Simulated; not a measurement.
## LiHg (Pm-3m): electron–phonon couplings under several functionals

Aim: see how the functional changes the couplings of LiHg (Pm-3m) at the wavevectors of a 2×2×2 supercell.

Calculated with an electronic-structure code; DFT PBEsol, scalar-relativistic, plane waves, PAW, in the first sound run; inputs show where later runs differ.

### Step 1. The structure

The structure is cubic, space group Pm-3m (No. 221). Conventional cell: a = 3.287 Å, b = 3.287 Å, c = 3.287 Å, α = 90.00°, β = 90.00°, γ = 90.00°. Li has 8 Hg at 2.85 Å nearest. Nearest to Hg lie 8 Li at 2.85 Å. Farther neighbours are not listed.

Coordinates:

```cif
data_structure
_symmetry_space_group_name_H-M 'P 1'
_symmetry_Int_Tables_number 1
_cell_length_a 3.2870
_cell_length_b 3.2870
_cell_length_c 3.2870
_cell_angle_alpha 90.000
_cell_angle_beta 90.000
_cell_angle_gamma 90.000
_cell_volume 35.51
loop_
_atom_site_label
_atom_site_type_symbol
_atom_site_fract_x
_atom_site_fract_y
_atom_site_fract_z
_atom_site_occupancy
Li1 Li 0.00000 0.00000 0.00000 1
Hg2 Hg 0.50000 0.50000 0.50000 1
```

### Step 2. Relaxation

The structure is brought to rest under this functional.

Contents of input.yaml:

```yaml
crystal:
  lattice:
    - [3.287, 0.0, 0.0]
    - [0.0, 3.287, 0.0]
    - [0.0, 0.0, 3.287]
  atoms:
    - { symbol: Li, position: [0.0, 0.0, 0.0] }
    - { symbol: Hg, position: [0.5, 0.5, 0.5] }
kpoints:
  mp_grid: { grid: [10, 10, 10] }
hamiltonian:
  xc: pbesol
scf:
  occupations: { method: gaussian, width: 0.1 }
output:
  forces: true
  stress: true
  eigenvalues: true
  write_density: true
  write_potential: true
  elf: true
  volumetric_format: npy
relax:
  adjacent_minimum: "off"
  f_tol: 0.005
  max_steps: 80
  cell: { stress_tol: 0.05 }
```

Started as:

```console
$ dft run input.yaml --threads 8 --pin off --max-ram 20480MiB --backend cpu --events-out ev --progress --plain --runs-dir out
```

Numbers of over 12 decimals in the logs are rounded to 6 here.

The program printed:

```text
[the first part of the log is left out]
  E_xc         = -230.690937
  E_vxc        = -276.971631  (∫ρ·V_xc dr)
  E_paw        = -9819.467395  (= ΣΔE_a)
  E_vpaw       = -454.605339  (= ΣTr[D̂ρ^β])
  E_aug_tail   = 0.000883  (compensation charges beyond the density's cutoff)
  E_ewald      = -2782.073771
  E_core_change = 0.328651  (= ΣΔE_core)
  E_smearing   = -0.002173  (= −TS)
  E_closure    = 0.000000  (closes the sum)
  Σ components = -13871.879983   (vs F -13871.879983, Δ=0.00e0)
--- Forces (eV/Å), atoms counted from 1 ---
  atom   1  Li    -0.00000000     0.00000000     0.00000000
  atom   2  Hg    -0.00000000    -0.00000000     0.00000000
  max |Σ_I F_I| component: 1.47e-29 eV/Å
--- Stress (GPa, compression-positive) ---
       -0.042482       0.000000       0.000000
        0.000000      -0.042482       0.000000
        0.000000       0.000000      -0.042482
  P = ⅓ Tr σ = -0.0425 GPa (-0.425 kbar)
--- Band table (eV; the first three rows and the last of 56) ---
  k-point 0: bands = ["-103.8538", "-52.2123", "-52.2123", "-52.2123", "-34.0213", "3.1437", "3.5346", "3.5346", "4.8188", "4.8188", "4.8188", "16.7966", "16.7966", "16.7966", "22.0344", "22.0344"]
  k-point 1: bands = ["-103.8537", "-52.2139", "-52.2122", "-52.2122", "-34.0209", "3.2610", "3.5472", "3.6265", "4.7708", "4.7708", "4.8230", "15.8148", "17.0151", "17.0151", "21.9964", "22.6443"]
  k-point 2: bands = ["-103.8537", "-52.2180", "-52.2119", "-52.2119", "-34.0199", "3.4133", "3.5804", "4.0863", "4.6487", "4.6487", "4.8339", "13.9169", "17.6467", "17.6467", "21.8901", "22.7561"]
  k-point 55: bands = ["-103.8528", "-52.2261", "-52.2261", "-52.2261", "-34.0103", "3.6545", "3.6545", "3.6545", "5.3176", "5.3176", "12.8671", "13.9940", "13.9940", "13.9940", "16.8814", "16.8814"]
--- Relaxed structure (3 steps of the walk, 3 accepted, 1 SCFs on fresh bases) ---
  F+E_penalty+E_count = -13871.87998316 eV   max|allowed force component| = 7.359e-30 eV/Å   (the final SCF, on the basis selected at the relaxed cell)
  cell:  # Å, volume = 34.3986 Å³
    - [3.252223, 0, 0]
    - [0.0, 3.252223, 0]
    - [0, 0, 3.252223]
  atoms:
    - { symbol: Li, position: [0, 0, 0] }
    - { symbol: Hg, position: [0.5, 0.5, 0.5] }
```

Wall time 1.4 s (8 threads of Arm Neoverse V2, shared host); peak memory 0.35 GiB.

Step by step:

```tsv
step	energy less that of the first step (eV)	largest force component (eV/Å)	pressure (GPa)	volume (Å³)
1	0.0000	0.0000	-1.25	35.51
2	-0.0043	0.0000	0.55	33.93
3	-0.0049	0.0000	-0.04	34.40
4	-0.0047	0.0000	-0.04	34.40
```

The log counts 1 steps on a newly chosen plane-wave basis, not all of them marked here; energy and pressure can jump at such steps.

```tsv
conventional cell, symmetrised	before	after	change
a (Å)	3.287	3.252	-1.1 %
b (Å)	3.287	3.252	-1.1 %
c (Å)	3.287	3.252	-1.1 %
volume (Å³/atom)	17.76	17.20	-3.1 %
```

Final coordinates:

```cif
data_structure
_symmetry_space_group_name_H-M 'P 1'
_symmetry_Int_Tables_number 1
_cell_length_a 3.2522
_cell_length_b 3.2522
_cell_length_c 3.2522
_cell_angle_alpha 90.000
_cell_angle_beta 90.000
_cell_angle_gamma 90.000
_cell_volume 34.40
loop_
_atom_site_label
_atom_site_type_symbol
_atom_site_fract_x
_atom_site_fract_y
_atom_site_fract_z
_atom_site_occupancy
Li1 Li 0.00000 0.00000 0.00000 1
Hg2 Hg 0.50000 0.50000 0.50000 1
```

Numbers from this step:

| Quantity | Value |
| --- | --- |
| pressure | -0.04248 GPa |
| volume per atom | 17.20 Å³ |
| metallic on mesh | yes |
| gap on the k-mesh | 0 eV |

Electrostatic potential energy in the ac plane at fractional y = 0.000, with atoms of Li within 0.2 Å of it. With pseudopotentials it is smooth inside the atoms' cores, unlike the true potential.

Values in eV, 14 rows by 14 columns, each cell a mean:
```
-18 -16  -7   4  10  13  14  14  13  12  10   3  -9 -17
-12  -8   0   8  11  13  14  14  14  13  11   7  -1  -9
  1   3   7  10  12  13  14  14  14  13  12  10   7   3
  9  10  11  12  13  13  14  14  14  13  13  12  11  10
 12  12  13  13  13  13  13  13  13  13  13  13  13  12
 13  13  14  14  14  13  13  13  13  13  14  14  14  13
 14  14  14  14  14  13  13  13  13  13  14  14  14  14
 14  14  14  14  14  13  13  13  13  13  14  14  14  14
 12  13  13  13  13  13  13  13  13  13  13  13  13  13
 10  10  11  12  13  13  14  14  14  13  13  12  11  10
  3   5   8  11  12  13  14  14  14  13  12  10   8   4
-10  -6   1   8  11  13  14  14  14  13  11   7   0  -7
-17 -15  -6   5  10  13  14  14  13  12  10   3  -8 -16
-18 -17 -10   3  10  12  14  14  13  12   9   1 -12 -18
```
Columns run along a (3.3 Å; values clipped at the 3rd and 97th percentile), rows up along c (3.3 Å). Atoms in or near the plane, at fractional coordinates: Li at (0.00, 0.00).

ELF in the ac plane at fractional y = 0.000, with atoms of Li within 0.2 Å of it. It is the smooth field of the valence electrons, not physical close to the nuclei.

Values in units of 1e-1, 14 rows by 14 columns, each cell a mean:
```
9.5 8.8 4.2 0.5 0.5 1.5 1.9 2.0 1.9 1.3 0.4 0.7 5.2 9.2
6.6 4.6 1.3 0.3 0.9 1.9 2.2 2.3 2.2 1.7 0.8 0.3 1.6 5.2
1.2 0.6 0.3 0.7 1.7 2.2 2.4 2.4 2.4 2.2 1.5 0.6 0.3 0.7
0.3 0.5 0.9 1.6 2.2 2.4 2.4 2.4 2.4 2.4 2.1 1.5 0.8 0.4
1.1 1.3 1.8 2.2 2.4 2.3 2.3 2.3 2.3 2.4 2.4 2.2 1.7 1.3
1.8 1.9 2.2 2.4 2.4 2.3 2.2 2.2 2.2 2.3 2.4 2.4 2.2 1.9
1.9 2.1 2.3 2.4 2.3 2.3 2.2 2.2 2.2 2.3 2.4 2.4 2.3 2.0
1.8 2.0 2.2 2.4 2.4 2.3 2.2 2.2 2.2 2.3 2.4 2.4 2.2 1.9
1.3 1.5 2.0 2.3 2.4 2.3 2.3 2.3 2.3 2.3 2.4 2.2 1.9 1.5
0.4 0.6 1.0 1.8 2.3 2.4 2.4 2.3 2.4 2.4 2.2 1.7 0.9 0.5
0.8 0.5 0.3 0.8 1.8 2.3 2.4 2.4 2.4 2.2 1.6 0.7 0.3 0.5
5.5 3.7 1.0 0.3 1.0 2.0 2.2 2.3 2.2 1.8 0.9 0.3 1.3 4.2
9.4 8.3 3.7 0.5 0.6 1.5 2.0 2.1 1.9 1.3 0.5 0.6 4.6 8.8
9.9 9.4 5.5 0.8 0.4 1.3 1.8 1.9 1.8 1.1 0.3 1.2 6.6 9.5
```
Columns run along a (3.3 Å), rows up along c (3.3 Å). Atoms in or near the plane, at fractional coordinates: Li at (0.00, 0.00).

Valence density in the ac plane at fractional y = 0.000, with atoms of Li within 0.2 Å of it. It is the smooth field of the valence electrons, not physical close to the nuclei.

Ten steps, logarithmic in the rise over the least value, from '_' (0.1 e/Å³) to '@' (9.4 e/Å³):
```
@@%%**::____________________::**%%
##**==..____________________..==**
--::..________________________..::
__________________________________
______________........____________
____________............__________
__________................________
__________................________
__________................________
__________................________
____________............__________
______________........____________
__________________________________
--::..________________________..::
##**==..____________________..==**
@@%%**::____________________::**%%
@@@@##--____________________--##@@
```
Columns run along a (3.3 Å), rows up along c (3.3 Å). Atoms in or near the plane, at fractional coordinates: Li at (0.00, 0.00).

The largest force is now zero by symmetry and the largest stress component 0.042 GPa, small enough for phonons.

### Step 3. Couplings from displaced supercells: Gaussian smearing of 0.3 eV

Displaced supercells give the couplings at their own wavevectors under any functional, without linear response.

Contents of input.yaml:

```yaml
crystal:
  lattice:
    - [3.2522227222, 0.0, 0.0]
    - [0.0, 3.2522227222, 0.0]
    - [0.0, 0.0, 3.2522227222]
  atoms:
    - { symbol: Li, position: [0.0, 0.0, 0.0] }
    - { symbol: Hg, position: [0.5, 0.5, 0.5] }
kpoints:
  mp_grid: { grid: [8, 8, 8] }
hamiltonian:
  xc: pbesol
scf:
  occupations: { method: gaussian, width: 0.3 }
output:
  eigenvalues: true
phonons:
  method: fd
  supercell: [2, 2, 2]
  temperatures: { t_max: 1000, t_step: 50 }
  qpath:
    path:
      - [[0.0, 0.0, 0.0], [0.0, 0.5, 0.0], [0.5, 0.5, 0.0], [0.0, 0.0, 0.0], [0.5, 0.5, 0.5], [0.0, 0.5, 0.0]]
      - [[0.5, 0.5, 0.5], [0.5, 0.5, 0.0]]
    npoints: 10
  commensurate_couplings: { mesh: [16, 16, 16] }
```

The program printed:

```text
[...]
Crystal: 16 atoms, lattice volume = 275.189 Å³
Basis set: ecut = 420 eV, 5449 PW (Γ), exchange–correlation on 90×90×90 points (8 copies of the dense FFT grid, shifted against one another)
Bands: 128, of which v1, the nominal top of the filled ones, is band 92 counted from 1 (91 counted from 0)
Symmetry: 384 space group operations
k-points: 10 of 64
[...]
SCF iter   1: F=—  HF=-110974.924315 eV  |F-HF|=—  |Δ(HF+E_count)|=         —  Δρ=9.05e-8  dr2=1.23e-11  ethr=1.00e-12  ⟨swp⟩=3.0  Hψ=3171  notcnv=0  defer=1
[...]
SCF iter   2: F=-110974.924315 eV  HF=-110974.924315 eV  |F-HF|=2.91e-11  |Δ(HF+E_count)|=  2.91e-11  Δρ=4.91e-8  dr2=4.97e-12  ethr=1.00e-12  ⟨swp⟩=7.2  Hψ=3715  notcnv=0
SCF 1 converged in 2 iterations: F = -110974.924315 eV  dr2 = 4.97e-12
[...]
Crystal: 2 atoms, lattice volume = 34.399 Å³
Basis set: ecut = 420 eV, 691 PW (Γ), exchange–correlation on 48×48×48 points (8 copies of the dense FFT grid, shifted against one another)
Bands: 16, of which v1, the nominal top of the filled ones, is band 12 counted from 1 (11 counted from 0)
Symmetry: 48 space group operations
k-points: 35 of 512
[...]
SCF iter   1: F=—  HF=-13871.866779 eV  |F-HF|=—  |Δ(HF+E_count)|=         —  Δρ=2.97e-3  dr2=2.85e-3  ethr=1.77e-3  ⟨swp⟩=4.7  Hψ=2446  notcnv=0
[...]
SCF iter   7: F=-13871.865539 eV  HF=-13871.865539 eV  |F-HF|=3.64e-12  |Δ(HF+E_count)|=  5.91e-10  Δρ=1.26e-7  dr2=1.90e-12  ethr=1.00e-12  ⟨swp⟩=1.9  Hψ=1554  notcnv=0
SCF 2 converged in 7 iterations: F = -13871.865539 eV  dr2 = 1.90e-12
[...]
NSCF: frozen V_eff on 165 k-points
phonons: the bands overlap, so this run is a metal and interpolates without the dipole-dipole term. If the crystal is really an insulator or semiconductor, its LO-TO splitting is missing
Symmetry: 6 space group operations
k-points: 13 of 64 (time reversal used)
iter 1 solved again at ethr=9.08e-9 eV; its pass at ethr=3.10e-3 eV (dr2=1.67e-5 eV) is discarded
[...]
SCF iter   7: F=-110974.924308 eV  HF=-110974.924308 eV  |F-HF|=2.91e-11  |Δ(HF+E_count)|=  1.46e-11  Δρ=3.37e-8  dr2=4.98e-12  ethr=1.00e-12  ⟨swp⟩=4.2  Hψ=6129  notcnv=0
SCF 3 converged in 7 iterations: F = -110974.924308 eV  dr2 = 4.98e-12
[...]
Symmetry: 4 space group operations
k-points: 21 of 64 (time reversal used)
[...]
SCF iter   8: F=-110974.924307 eV  HF=-110974.924307 eV  |F-HF|=2.91e-11  |Δ(HF+E_count)|=  1.46e-11  Δρ=1.85e-8  dr2=1.86e-12  ethr=1.00e-12  ⟨swp⟩=4.0  Hψ=7765  notcnv=0
SCF 4 converged in 8 iterations: F = -110974.924307 eV  dr2 = 1.86e-12
[...]
SCF converged after 2 iterations
Free energy (F): -110974.924315 eV
[...]
Internal energy: -110974.612050 eV  (E = F + TS)
E sigma→0 (E₀):  -110974.768183 eV
Entropy (-TS):   -0.312265 eV (-19.517 meV/atom)
Fermi energy:    11.441310 eV
[...]
--- Band table (eV; the first three rows and the last of 10) ---
  k-point 0: bands = [... 88 lower, 9.8416, 9.8416, 10.4191, 10.4191, 10.4191, 10.4191, 10.4191, 10.4191, ... 32 higher]
  k-point 1: bands = [... 88 lower, 9.9869, 10.2110, 10.2110, 10.4993, 10.7920, 10.7920, 11.5235, 12.5659, ... 32 higher]
  k-point 2: bands = [... 88 lower, 9.7148, 9.7148, 10.4875, 10.4875, 11.7800, 11.7800, 11.7800, 11.7800, ... 32 higher]
  k-point 9: bands = [... 88 lower, 14.3075, 14.3075, 14.3075, 14.3075, 14.3075, 14.3075, 14.3075, 14.3075, ... 32 higher]
--- Phonons: 2 displaced members + reference (amplitude 0.0025 Å, Σ member SCF iterations 15) ---
  symmetry images taken by strict's conditions (phonons.symmetry_images: auto; settled by the electron–phonon couplings asked for (phonons.commensurate_couplings))
  ASR residual: 7.690e-4 → 0.000e0 eV/Å²; symmetrization residual: 6.080e-5 eV/Å²
  largest component of a force at the reference: 2.8e-28 eV/Å
  ASR residual per site (eV/Å²): 2.26e-4 7.69e-4
  Γ frequencies (cm⁻¹): 0.00 0.00 0.00 279.66 279.66 279.66
  density of states and harmonic sums: on the 20×20×20 q-mesh, interpolated from the force constants of a 2×2×2 supercell (no non-analytic term)
  largest difference from the sums on the solved wave vectors: F 1.04e-1 eV, S 1.36e-4 and C_V 3.23e-5 eV/K
  zero-point energy: 0.065428 eV/cell   skipped modes (ω ≤ 0): 3   left out of the sums: 6.25e-5 of the cell's modes: C_V's classical limit lies that fraction below 3 k_B per atom; for a crystal, a wire or a layer, F and S can be off by more, and a phonons.interpolated_qmesh denser along its periods is the remedy for the sampling
--- Electron–phonon couplings at the supercell's wavevectors ---
  state of the undisplaced supercell: not shown to be the lowest
  width 0.196 eV: 0.5553 states/eV per spin and cell of the deck; 1.0 effective pairs of levels carry the sum of the wavevector with the fewest (too few for a mean over the Fermi surface: type a denser kpoints.mp_grid, or phonons.commensurate_couplings.mesh where the run serves it)
[...]
the sum of the mean-square elements of a wavevector's modes changes by up to 37428763751 % from one width to the next
  largest symmetry spillage (the part of a state that a symmetry operation carries out of the states read, times the state's relative weight): 2.2e-15; largest part of a state at the Fermi level at other wavevectors: 1.6e-15; largest part that the displaced supercells' bands leave out of one (if empty, times its weight): 5.9e-7; largest element of a rigid motion over the largest of one site's: 3.5e-15
--- Electron–phonon couplings at the supercell's wavevectors, on the mesh [16, 16, 16] ---
  state of the deck's cell: not shown to be the lowest (behind its own solve no lower one is searched for)
  the Fermi level of this mesh's own levels, counted from the SCF's: 0.0892 eV
[...]
```

The job ended after 16 s (8 threads; peak memory 1.8 GiB; 1.8 min of CPU time).

This step gave:

| Property | Result |
| --- | --- |
| zero point energy | 0.06543 eV/cell |
| share of imaginary modes in the plain interpolation between solved wavevectors | 0 |
| highest frequency, solved or plainly interpolated | 324.1 cm⁻¹ |
| Debye temperature (second moment) | 404 K |

At the supercell's wavevectors; few wavevectors, no converged lambda. Couplings at the supercell's wavevectors:

```tsv
channel	q1	q2	q3	star	mode	omega (meV)	lambda, width 0.196 eV	lambda, width 0.393 eV	<D²> (eV/Å)², width 0.196 eV	<D²> (eV/Å)², width 0.393 eV
1	0	0	0	1	4	34.67	3.62e-13	6.66e-5	2.94e-13	1.10e-4
1	0	0	0	1	5	34.67	3.62e-13	6.66e-5	2.94e-13	1.10e-4
1	0	0	0	1	6	34.67	3.62e-13	6.66e-5	2.94e-13	1.10e-4
1	0	0	0.5	3	1	6.571	1.32e-4	0.01823	3.70e-4	0.08232
1	0	0	0.5	3	2	6.571	1.32e-4	0.01823	3.70e-4	0.08232
1	0	0	0.5	3	3	7.766	0.8029	0.3887	3.147	2.452
1	0	0	0.5	3	4	37.09	6.19e-4	0.003797	0.001915	0.01891
1	0	0	0.5	3	5	37.09	6.19e-4	0.003797	0.001915	0.01891
1	0	0	0.5	3	6	37.93	0.4532	0.2024	1.466	1.054
1	0	0.5	0.5	3	1	4.613	0.7833	0.3058	0.5898	0.3992
1	0	0.5	0.5	3	2	4.613	0.7833	0.3058	0.5898	0.3992
1	0	0.5	0.5	3	3	7.031	3.03e-11	5.03e-4	1.00e-10	0.002885
1	0	0.5	0.5	3	4	34.28	0.03646	0.07511	0.09923	0.3545
1	0	0.5	0.5	3	5	39.75	0.03097	0.0185	0.1169	0.1211
1	0	0.5	0.5	3	6	39.75	0.03097	0.0185	0.1169	0.1211
1	0.5	0.5	0.5	1	1	7.85	1.01	0.4315	2.186	2.179
1	0.5	0.5	0.5	1	2	7.85	1.01	0.4315	2.186	2.179
1	0.5	0.5	0.5	1	3	7.85	1.01	0.4315	2.186	2.179
1	0.5	0.5	0.5	1	4	40.18	0.1061	0.0445	0.208	0.2036
1	0.5	0.5	0.5	1	5	40.18	0.1061	0.0445	0.208	0.2036
1	0.5	0.5	0.5	1	6	40.18	0.1061	0.0445	0.208	0.2036
```

At the supercell's wavevectors; few wavevectors, no converged lambda. The same on a denser k mesh:

```tsv
channel	q1	q2	q3	star	mode	omega (meV)	lambda, width 0.196 eV	lambda, width 0.393 eV	<D²> (eV/Å)², width 0.196 eV	<D²> (eV/Å)², width 0.393 eV
1	0	0	0	1	4	34.67	5.29e-6	0.003092	5.56e-6	0.006106
1	0	0	0	1	5	34.67	5.29e-6	0.003092	5.56e-6	0.006106
1	0	0	0	1	6	34.67	5.29e-6	0.003092	5.56e-6	0.006106
1	0	0	0.5	3	1	6.571	0.04102	0.07076	0.2883	0.4805
1	0	0	0.5	3	2	6.571	0.04102	0.07076	0.2883	0.4805
1	0	0	0.5	3	3	7.766	0.3148	0.2292	3.09	2.174
1	0	0	0.5	3	4	37.09	0.002969	0.00677	0.023	0.05069
1	0	0	0.5	3	5	37.09	0.002969	0.00677	0.023	0.05069
1	0	0	0.5	3	6	37.93	0.1935	0.1189	1.568	0.9305
1	0	0.5	0.5	3	1	4.613	0.2346	0.1627	0.3064	0.3425
1	0	0.5	0.5	3	2	4.613	0.2346	0.1627	0.3064	0.3425
1	0	0.5	0.5	3	3	7.031	0.02672	0.02349	0.1533	0.2173
1	0	0.5	0.5	3	4	34.28	0.03076	0.04284	0.1452	0.326
1	0	0.5	0.5	3	5	39.75	0.02225	0.01602	0.1457	0.1691
1	0	0.5	0.5	3	6	39.75	0.02225	0.01602	0.1457	0.1691
1	0.5	0.5	0.5	1	1	7.85	0.187	0.2242	2.112	2.065
1	0.5	0.5	0.5	1	2	7.85	0.187	0.2242	2.112	2.065
1	0.5	0.5	0.5	1	3	7.85	0.187	0.2242	2.112	2.065
1	0.5	0.5	0.5	1	4	40.18	0.02023	0.0245	0.2071	0.2045
1	0.5	0.5	0.5	1	5	40.18	0.02023	0.0245	0.2071	0.2045
1	0.5	0.5	0.5	1	6	40.18	0.02023	0.0245	0.2071	0.2045
```

Among the solved wavevectors the lowest mode, translations apart, is 37.2 cm⁻¹, so these are real on this k mesh.

(Continued in part 2 of 2.)

[Logs are printed without paths, hosts, clocks, repeated set-up lines and the standing remarks that a program may print on its own settings, such as how far it seeks lower states.]

[Hosts, paths, dates, database ids (printed as entryN), source tags and the programs' standing remarks are cut or masked in the printed files.]
